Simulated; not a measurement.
# KMgH3 (Pm-3m): the dielectric response by several routes

Aim: the electronic dielectric constant of KMgH3 (Pm-3m) by perturbation theory, a sum over states and the RPA step of G0W0.

Calculated with an electronic-structure code; linear response on PBE, plane waves, PAW.

### Step 1. The starting structure

Symmetry: Pm-3m, No. 221, cubic system. The conventional cell has a = 4.025 Å, b = 4.025 Å, c = 4.025 Å, α = 90.00°, β = 90.00°, γ = 90.00°. Nearest to K lie 12 H at 2.85 Å. Mg has 6 H at 2.01 Å nearest. Nearest to H lie 2 Mg at 2.01 Å and 8 H at 2.85 Å and 4 K at 2.85 Å. Farther neighbours are not listed.

The cell and positions come from the Crystallography Open Database and are kept as given unless a step says otherwise. The default PAW set here is soft_2. Its files were made with PBE.

### Step 2. Response to a homogeneous field

The response to a uniform field gives ε∞, a yardstick for the screening that GW builds on its mesh.

This step: dielectric response by perturbation theory, PBE, plane waves, PAW.

Input file input.yaml:

```yaml
crystal:
  lattice:
    - [4.025, 0.0, 0.0]
    - [0.0, 4.025, 0.0]
    - [0.0, 0.0, 4.025]
  atoms:
    - { symbol: K, position: [0.0, 0.0, 0.0] }
    - { symbol: Mg, position: [0.5, 0.5, 0.5] }
    - { symbol: H, position: [0.0, 0.5, 0.5] }
    - { symbol: H, position: [0.5, 0.0, 0.5] }
    - { symbol: H, position: [0.5, 0.5, 0.0] }
kpoints:
  mp_grid: { grid: [6, 6, 6] }
hamiltonian:
  xc: pbe
scf:
  occupations: { method: fixed }
dielectric: {}
```

Run with:

```bash
$ dft run input.yaml --threads 3 --pin off --max-ram 64512MiB --backend cuda --events-out ev --progress --plain --runs-dir out --devices 1 --max-vram 24GiB  # rebuilt from the run's record
```

Numbers of over 12 decimals in the logs are rounded to 6 here.

The program printed:

```text
GPUs: using 1 of 1 available (devices: 1).
Engine: dft, x86_64-unknown-linux-gnu
Pseudopotentials: kind: paw
Pseudopotential: K, paw, valence charge 9, recommended cutoff 420 eV (normal), K.paw
Pseudopotential: Mg, paw, valence charge 10, recommended cutoff 420 eV (normal), Mg.paw
Pseudopotential: H, paw, valence charge 1, recommended cutoff 420 eV (normal), H.paw
Functional definition: PBE
  parameter kappa = 0.804
  parameter beta = 0.066725
  exchange = pbe_x(kappa = kappa, mu = beta*pi^2/3)
  correlation = pbe_c(beta = beta)
device memory: the entry about to start is reckoned to put 1.0 GiB on a device that reports 56.1 GiB free (of which the cap on the GPU budget leaves the run 24.0 GiB)
GPU FFT provider: cuFFT
GPU libraries: cuBLAS 13.8.2, cuFFT 12.4.0, cuSOLVER 12.3.4
Crystal: 5 atoms, lattice volume = 65.208 Å³
Basis set: ecut = 420 eV, 1309 PW (Γ), exchange–correlation on 54×54×54 points (8 copies of the dense FFT grid, shifted against one another)
Bands: 16, of which v1, the nominal top of the filled ones, is band 11 counted from 1 (10 counted from 0)
Symmetry: 48 space group operations
k-points: 40 of 216 (irreducible under 8 space group operations, time reversal used)
Non-local potential: K, projectors of the file, l = 0: 3, l = 1: 2, l = 2: 2
Non-local potential: Mg, projectors of the file, l = 0: 3, l = 1: 2, l = 2: 1
Non-local potential: H, projectors of the file, l = 0: 2, l = 1: 1
PAW form: soft (Blöchl's): semilocal exchange-correlation on the pseudo side does not see the compensation charge
PAW one-centre angular grid: K, 110 points (default); XC on 64 Gauss nodes
PAW one-centre angular grid: Mg, 110 points (default); XC on 64 Gauss nodes
PAW one-centre angular grid: H, 110 points (default); XC on 64 Gauss nodes
Initial density: superposition of atomic densities (neutral atoms: chi_scale 0, normalization atom), corrected by the library's trained network
Initial wavefunctions: pseudopotential atomic-orbital guess
GPU buffer pool allocated for 19683 grid points (all kernels)
GPU transforms: local potential and band sums: pruned to the plane-wave sphere, on 27×27×27
Functional: x = pbe(κ = 0.804, μ = 0.219515), c = pbe(β = 0.066725)
SCF iter   1: F=—  HF=-3510.504365 eV  |F-HF|=—  |Δ(HF+E_count)|=         —  Δρ=4.15e-4  dr2=5.11e-5  ethr=1.77e-3  ⟨swp⟩=4.0  Hψ=2970  notcnv=0  defer=101
preconditioner: auto → Resta (q_TF=auto, 2.276 Å⁻¹)  ε∞=2.4  [insulator: Δε(μ)=2.445 eV  Ē_g=13.706 eV  n_scr=18 (ndim 8)  ℏωp=15.9 eV  f_vac=0.000  ε∞_Penn≈2.4]
SCF iter   2: F=—  HF=-3510.503540 eV  |F-HF|=—  |Δ(HF+E_count)|=   8.25e-4  Δρ=2.18e-4  dr2=1.83e-5  ethr=2.32e-7  ⟨swp⟩=3.0  Hψ=1728  notcnv=0  defer=116
SCF iter   3: F=—  HF=-3510.503566 eV  |F-HF|=—  |Δ(HF+E_count)|=   2.53e-5  Δρ=1.15e-4  dr2=5.39e-6  ethr=8.33e-8  ⟨swp⟩=2.7  Hψ=1058  notcnv=0  defer=100
SCF iter   4: F=—  HF=-3510.503585 eV  |F-HF|=—  |Δ(HF+E_count)|=   1.92e-5  Δρ=3.05e-5  dr2=3.18e-7  ethr=2.45e-8  ⟨swp⟩=2.0  Hψ=1040  notcnv=0  defer=75
SCF iter   5: F=—  HF=-3510.503652 eV  |F-HF|=—  |Δ(HF+E_count)|=   6.66e-5  Δρ=2.57e-6  dr2=2.84e-9  ethr=1.45e-9  ⟨swp⟩=2.1  Hψ=938  notcnv=0  defer=40
SCF iter   6: F=-3510.503652 eV  HF=-3510.503652 eV  |F-HF|=7.96e-11  |Δ(HF+E_count)|=   1.59e-9  Δρ=5.10e-7  dr2=9.43e-11  ethr=1.00e-12  ⟨swp⟩=5.8  Hψ=3197  notcnv=0
SCF 1 converged in 6 iterations: F = -3510.503652 eV  dr2 = 9.43e-11
  greatest PAW one-centre occupation: 1.000 electrons in one spin orbital (limit 2), on the Mg atom at site 1 (counted from 0), in its partial waves of l = 0
the response reads at least the filled bands of the reference SCF and the lowest empty band at each k-point, and that SCF's band table does not vouch for those bands. The notice of the band table in this run's record says why
device memory: the entry about to start is reckoned to put 0.1 GiB on a device that reports 56.1 GiB free (of which the cap on the GPU budget leaves the run 24.0 GiB)
device memory: the entry about to start is reckoned to put 0.7 GiB on a device that reports 56.1 GiB free (of which the cap on the GPU budget leaves the run 24.0 GiB)
DFPT response loops at Γ: preconditioner auto → none (the input reference at scf.mixing.eps_inf says where Resta's filter doesn't serve); β = 0.50; Broyden in place of MSR1
── the response to a field inside a basis, on 6×6×6 k-points: an SCF that follows is theirs, and a resumed run solves both again ──
device memory: the entry about to start is reckoned to put 0.2 GiB on a device that reports 56.0 GiB free (of which the cap on the GPU budget leaves the run 24.0 GiB)
GPU FFT provider: cuFFT
GPU libraries: cuBLAS 13.8.2, cuFFT 12.4.0, cuSOLVER 12.3.4
Bands: 12, of which v1, the nominal top of the filled ones, is band 11 counted from 1 (10 counted from 0)
k-points: 10 of 216
Initial density: handed on by an earlier stage of this run
Initial wavefunctions: pseudopotential atomic-orbital guess (no wavefunctions were taken with the density)
GPU buffer pool allocated for 19683 grid points (all kernels)
GPU transforms: band sums: pruned to the plane-wave sphere, on 27×27×27
Eigensolver: Dense (10 Hₖ)
SCF iter   1: F=—  HF=-3510.501874 eV  |F-HF|=—  |Δ(HF+E_count)|=         —  Δρ=2.39e-4  dr2=9.01e-6  ethr=1.00e-1
preconditioner: auto → Resta (q_TF=auto, 2.276 Å⁻¹)  ε∞=2.8  [insulator: Δε(μ)=3.171 eV  Ē_g=11.831 eV  n_scr=18 (ndim 8)  ℏωp=15.9 eV  f_vac=0.000  ε∞_Penn≈2.8]
SCF iter   2: F=—  HF=-3510.501881 eV  |F-HF|=—  |Δ(HF+E_count)|=   6.99e-6  Δρ=1.22e-4  dr2=2.21e-6  ethr=4.09e-8
SCF iter   3: F=-3510.501884 eV  HF=-3510.501884 eV  |F-HF|=4.03e-8  |Δ(HF+E_count)|=   3.39e-6  Δρ=1.03e-5  dr2=3.99e-8  ethr=1.01e-8
SCF 1 converged in 3 iterations: F = -3510.501884 eV  dr2 = 3.99e-8
device memory: the entry about to start is reckoned to put 0.1 GiB on a device that reports 56.0 GiB free (of which the cap on the GPU budget leaves the run 24.0 GiB)
device memory: the entry about to start is reckoned to put 1.1 GiB on a device that reports 55.9 GiB free (of which the cap on the GPU budget leaves the run 23.9 GiB)
DFPT response loops at Γ: mixed as the last ones told, above
SCF converged after 6 iterations
Free energy (F): -3510.503652 eV
Harris-Foulkes:  -3510.503652 eV  (|F-HF|=7.96e-11)
Internal energy: -3510.503652 eV  (E = F + TS)
E sigma→0 (E₀):  -3510.503652 eV
Fermi energy:    3.038296 eV
--- Per-component energies (eV) ---
  E_band       = -473.153563
  E_kinetic    = 371.494095
  E_local      = -2263.135129  (includes V_loc(G=0)·N_el)
  E_nonlocal   = 111.941891
  E_hartree    = 801.759251
  E_xc         = -192.022529
  E_vxc        = -238.310057  (∫ρ·V_xc dr)
  E_paw        = -1075.661486  (= ΣΔE_a)
  E_vpaw       = -58.659574  (= ΣTr[D̂ρ^β])
  E_aug_tail   = -0.003364  (compensation charges beyond the density's cutoff)
  E_ewald      = -1264.876380
  E_smearing   = -0.000000  (= −TS)
  E_closure    = -0.000000  (closes the sum)
  Σ components = -3510.503652   (vs F -3510.503652, Δ=0.00e0)
--- Band table (eV; the first three rows and the last of 40) ---
  k-point 0: bands = [... 7 lower, -9.3419, -2.3819, 2.5981, 2.5981, 8.9034, 8.9034, 8.9034, 11.2059, ... 1 higher]
  k-point 1: bands = [... 7 lower, -9.3368, -2.1214, 2.1767, 2.6968, 8.8023, 8.8023, 9.0538, 10.5264, ... 1 higher]
  k-point 2: bands = [... 7 lower, -9.3267, -1.4189, 1.1588, 2.9152, 8.5886, 8.5886, 9.4650, 9.7869, ... 1 higher]
  k-point 39: bands = [... 7 lower, -9.4760, 0.9873, 0.9873, 0.9873, 5.4890, 8.7927, 8.7927, 8.7927, ... 1 higher]
--- Dielectric response (ions clamped): 3 representative field directions + reference, inside a basis on a mesh of 216 k-points (Σ response iterations 15) ---
  ε∞ (high-frequency dielectric tensor):
        3.549612     0.000000     0.000000
        0.000000     3.549612     0.000000
        0.000000     0.000000     3.549612
  Born effective charges Z* (e; rows j = field, columns β = displacement):
    site 0:
         0.99676   -0.00000    0.00000
        -0.00000    0.99676    0.00000
         0.00000   -0.00000    0.99676
    site 1:
         1.90765   -0.00000    0.00000
         0.00000    1.90765    0.00000
         0.00000    0.00000    1.90765
    site 2:
        -1.26662   -0.00000   -0.00000
        -0.00000   -0.81889    0.00000
         0.00000    0.00000   -0.81889
    site 3:
        -0.81889    0.00000    0.00000
        -0.00000   -1.26662    0.00000
         0.00000    0.00000   -0.81889
    site 4:
        -0.81889   -0.00000    0.00000
        -0.00000   -0.81889    0.00000
         0.00000    0.00000   -1.26662
  Z* charge neutrality: 6.346e-4 e pre-enforcement
  solved inside a basis spanned on kpoints, on 6×6×6 k-points, its susceptibility summed on 10×10×10: ε∞ is read to err by 8.8e-3, Z* by 1.1e-2 e (field_mesh: kpoints solves on kpoints); Z* is corrected for what the basis lacks
```

Wall time 6.4 s (1 × NVIDIA H100 80GB HBM3 (shared by 3 runs) with 3 threads of AMD EPYC 7R13 (Zen 3), shared host); peak memory 1.1 GiB; 9.6 s of CPU time.

Numbers from this step:

```yaml
stated_error_of_eps_infinity: 0.0088
```

One over ε∞ averages 0.28, near the quarter of exact exchange in PBE0.

High-frequency dielectric tensor:

```
3.55 0.00 0.00
0.00 3.55 0.00
0.00 0.00 3.55
```

Born effective charge (e), principal values of the symmetric part by kind of site:

| atom | atoms with these values | low | middle | high | mean |
| --- | --- | --- | --- | --- | --- |
| K1 | 1 | 1.00 | 1.00 | 1.00 | 1.00 |
| Mg2 | 1 | 1.91 | 1.91 | 1.91 | 1.91 |
| H3 | 3 | -1.27 | -0.82 | -0.82 | -0.97 |

In full for Mg2:

```
1.91 0.00 0.00
0.00 1.91 0.00
0.00 0.00 1.91
```

### Step 3. Independent-particle spectrum

The independent-particle spectrum shows where the oscillator strength lies, before excitons and local fields.

This step: independent-particle optics on PBE, plane waves, PAW.

input.yaml: that of step 2 with these lines changed.

```diff
@@ -17,2 +17,4 @@
   occupations: { method: fixed }
-dielectric: {}
+  n_extra_bands: 44
+output:
+  optics: { e_range: [0, 25], de: 0.1, sigma: 0.2 }
```

The program printed:

```text
[...]
GPUs: using 1 of 1 available (devices: 1).
[...]
GPU FFT provider: cuFFT
GPU libraries: cuBLAS 13.8.2, cuFFT 12.4.0, cuSOLVER 12.3.4
Crystal: 5 atoms, lattice volume = 65.208 Å³
Basis set: ecut = 420 eV, 1309 PW (Γ)
Bands: 55, of which v1, the nominal top of the filled ones, is band 11 counted from 1 (10 counted from 0)
Symmetry: 48 space group operations
[...]
k-points: 20 of 216
[...]
GPU buffer pool allocated for 19683 grid points (all kernels)
[...]
SCF iter   1: F=—  HF=-3510.503469 eV  |F-HF|=—  |Δ(HF+E_count)|=         —  Δρ=3.74e-4  dr2=6.36e-5  ethr=1.77e-3  ⟨swp⟩=4.0  Hψ=3929  notcnv=0  defer=808
[...]
SCF iter  10: F=-3510.503590 eV  HF=-3510.503590 eV  |F-HF|=9.09e-13  |Δ(HF+E_count)|=   2.31e-9  Δρ=6.50e-8  dr2=3.20e-12  ethr=1.00e-12  ⟨swp⟩=12.8  Hψ=8755  notcnv=0
SCF 1 converged in 10 iterations: F = -3510.503590 eV  dr2 = 3.20e-12
[...]
Optics k sum: 0 of 20 k-points
Optics k sum: 1 of 20 k-points
[...]
Optics k sum: 20 of 20 k-points
[...]
SCF converged after 10 iterations
Free energy (F): -3510.503590 eV
[...]
Internal energy: -3510.503590 eV  (E = F + TS)
E sigma→0 (E₀):  -3510.503590 eV
Fermi energy:    3.038517 eV
[...]
--- Band table (eV; the first three rows and the last of 20) ---
  k-point 0: bands = [... 7 lower, -9.3417, -2.3817, 2.5983, 2.5983, 8.9035, 8.9035, 8.9035, 11.2061, ... 40 higher]
  k-point 1: bands = [... 7 lower, -9.3367, -2.1212, 2.1769, 2.6970, 8.8025, 8.8025, 9.0539, 10.5265, ... 40 higher]
  k-point 2: bands = [... 7 lower, -9.3266, -1.4187, 1.1590, 2.9154, 8.5887, 8.5887, 9.4651, 9.7870, ... 40 higher]
  k-point 19: bands = [... 7 lower, -9.4759, 0.9875, 0.9875, 0.9875, 5.4893, 8.7927, 8.7927, 8.7927, ... 40 higher]
```

Elapsed: 6.5 s, on 1 × NVIDIA H100 80GB HBM3 (shared by 3 runs) with 3 threads; peak memory 1.2 GiB; 15 s of CPU time.

This step gave:

| Quantity | Value |
| --- | --- |
| ε∞ without local fields (xx, yy, zz) | 3.636, 3.636, 3.636 |
| electrons in the f-sum (xx, yy, zz) | 13.48, 13.48, 13.48 |
| bands in the explicit sum (the static value is completed to all bands) | 55 |

The sum gives ε∞ = 3.64 without local fields.

Independent particles, no local fields, Gaussian width 0.2 eV. The ε₂, xx=yy=zz by photon energy; read off at these points:

photon energy (eV), ε₂, xx=yy=zz and a bar:
```
     4.00        0.0 
     4.50        0.2 #
     5.00        2.7 #######
     5.50       10.9 #############################
     5.60       11.3 ##############################
     6.00        7.5 ####################
     6.50        6.4 #################
     7.00        4.1 ###########
     7.50        3.2 ########
     8.00        3.2 ########
     8.50        2.3 ######
     9.00        1.6 ####
     9.50        1.0 ###
    10.00        0.9 ##
    10.50        0.8 ##
    11.00        0.8 ##
    11.50        0.9 ##
    12.00        0.7 ##
    12.50        0.8 ##
    13.00        0.4 #
    13.50        0.5 #
    14.00        0.2 #
    14.50        0.2 #
    15.00        0.2 #
    15.50        0.2 #
    16.00        0.2 #
    16.50        0.5 #
    17.00        0.6 ##
    17.50        0.6 ##
    18.00        0.9 ##
    18.50        1.1 ###
    19.00        1.0 ###
    19.50        1.0 ###
    20.00        0.5 #
    20.50        0.7 ##
    21.00        0.8 ##
    21.50        1.2 ###
    22.00        1.1 ###
    22.50        1.6 ####
    22.90        2.0 #####
    23.00        2.0 #####
    23.50        0.7 ##
    24.00        0.3 #
    24.50        0.3 #
    25.00        0.3 #
```

The loss function, xx=yy=zz has structure finer than the step of the table below, so its rows give means over 0.5 eV, whole bins alone (the curve runs from 0 to 25 eV). Peaks (eV: height): 12.90: 1.75, 19.80: 0.861, 24.00: 3.14.

Independent particles, no local fields, Gaussian width 0.2 eV. Table of loss function, xx=yy=zz by photon energy; means over each step:

photon energy (eV), loss function, xx=yy=zz and a bar:
```
      4.0       0.00 
      4.5       0.00 
      5.0       0.02 
      5.5       0.07 #
      6.0       0.12 #
      6.5       0.16 ##
      7.0       0.23 ###
      7.5       0.29 ###
      8.0       0.29 ###
      8.5       0.37 ####
      9.0       0.49 #####
      9.5       0.82 #########
     10.0       1.13 ############
     10.5       1.17 #############
     11.0       1.05 ###########
     11.5       1.05 ###########
     12.0       1.09 ############
     12.5       1.18 #############
     13.0       1.51 #################
     13.5       0.97 ###########
     14.0       0.77 ########
     14.5       0.35 ####
     15.0       0.27 ###
     15.5       0.21 ##
     16.0       0.17 ##
     16.5       0.25 ###
     17.0       0.33 ####
     17.5       0.30 ###
     18.0       0.32 ####
     18.5       0.48 #####
     19.0       0.53 ######
     19.5       0.67 #######
     20.0       0.62 #######
     20.5       0.38 ####
     21.0       0.40 ####
     21.5       0.49 #####
     22.0       0.52 ######
     22.5       0.45 #####
     23.0       0.49 #####
     23.5       0.86 #########
     24.0       2.74 ##############################
     24.5       2.59 ############################
```

[end of part 1 of 2]

[Paths, hosts, dates, memory and timing lines, banners, echoed tables and standing remarks are left out of the program output.]

[Logs are printed without paths, hosts, clocks, repeated set-up lines and the standing remarks that a program may print on its own settings, such as how far it seeks lower states.]

[Runs of the session that timed out or met a known fault of the program may be left out.]

[Cells called generated may have been cut or substituted from an entry of the Crystallography Open Database or the Materials Project.]

[Hosts, paths, dates, database ids (printed as entryN), source tags and the programs' standing remarks are cut or masked in the printed files.]
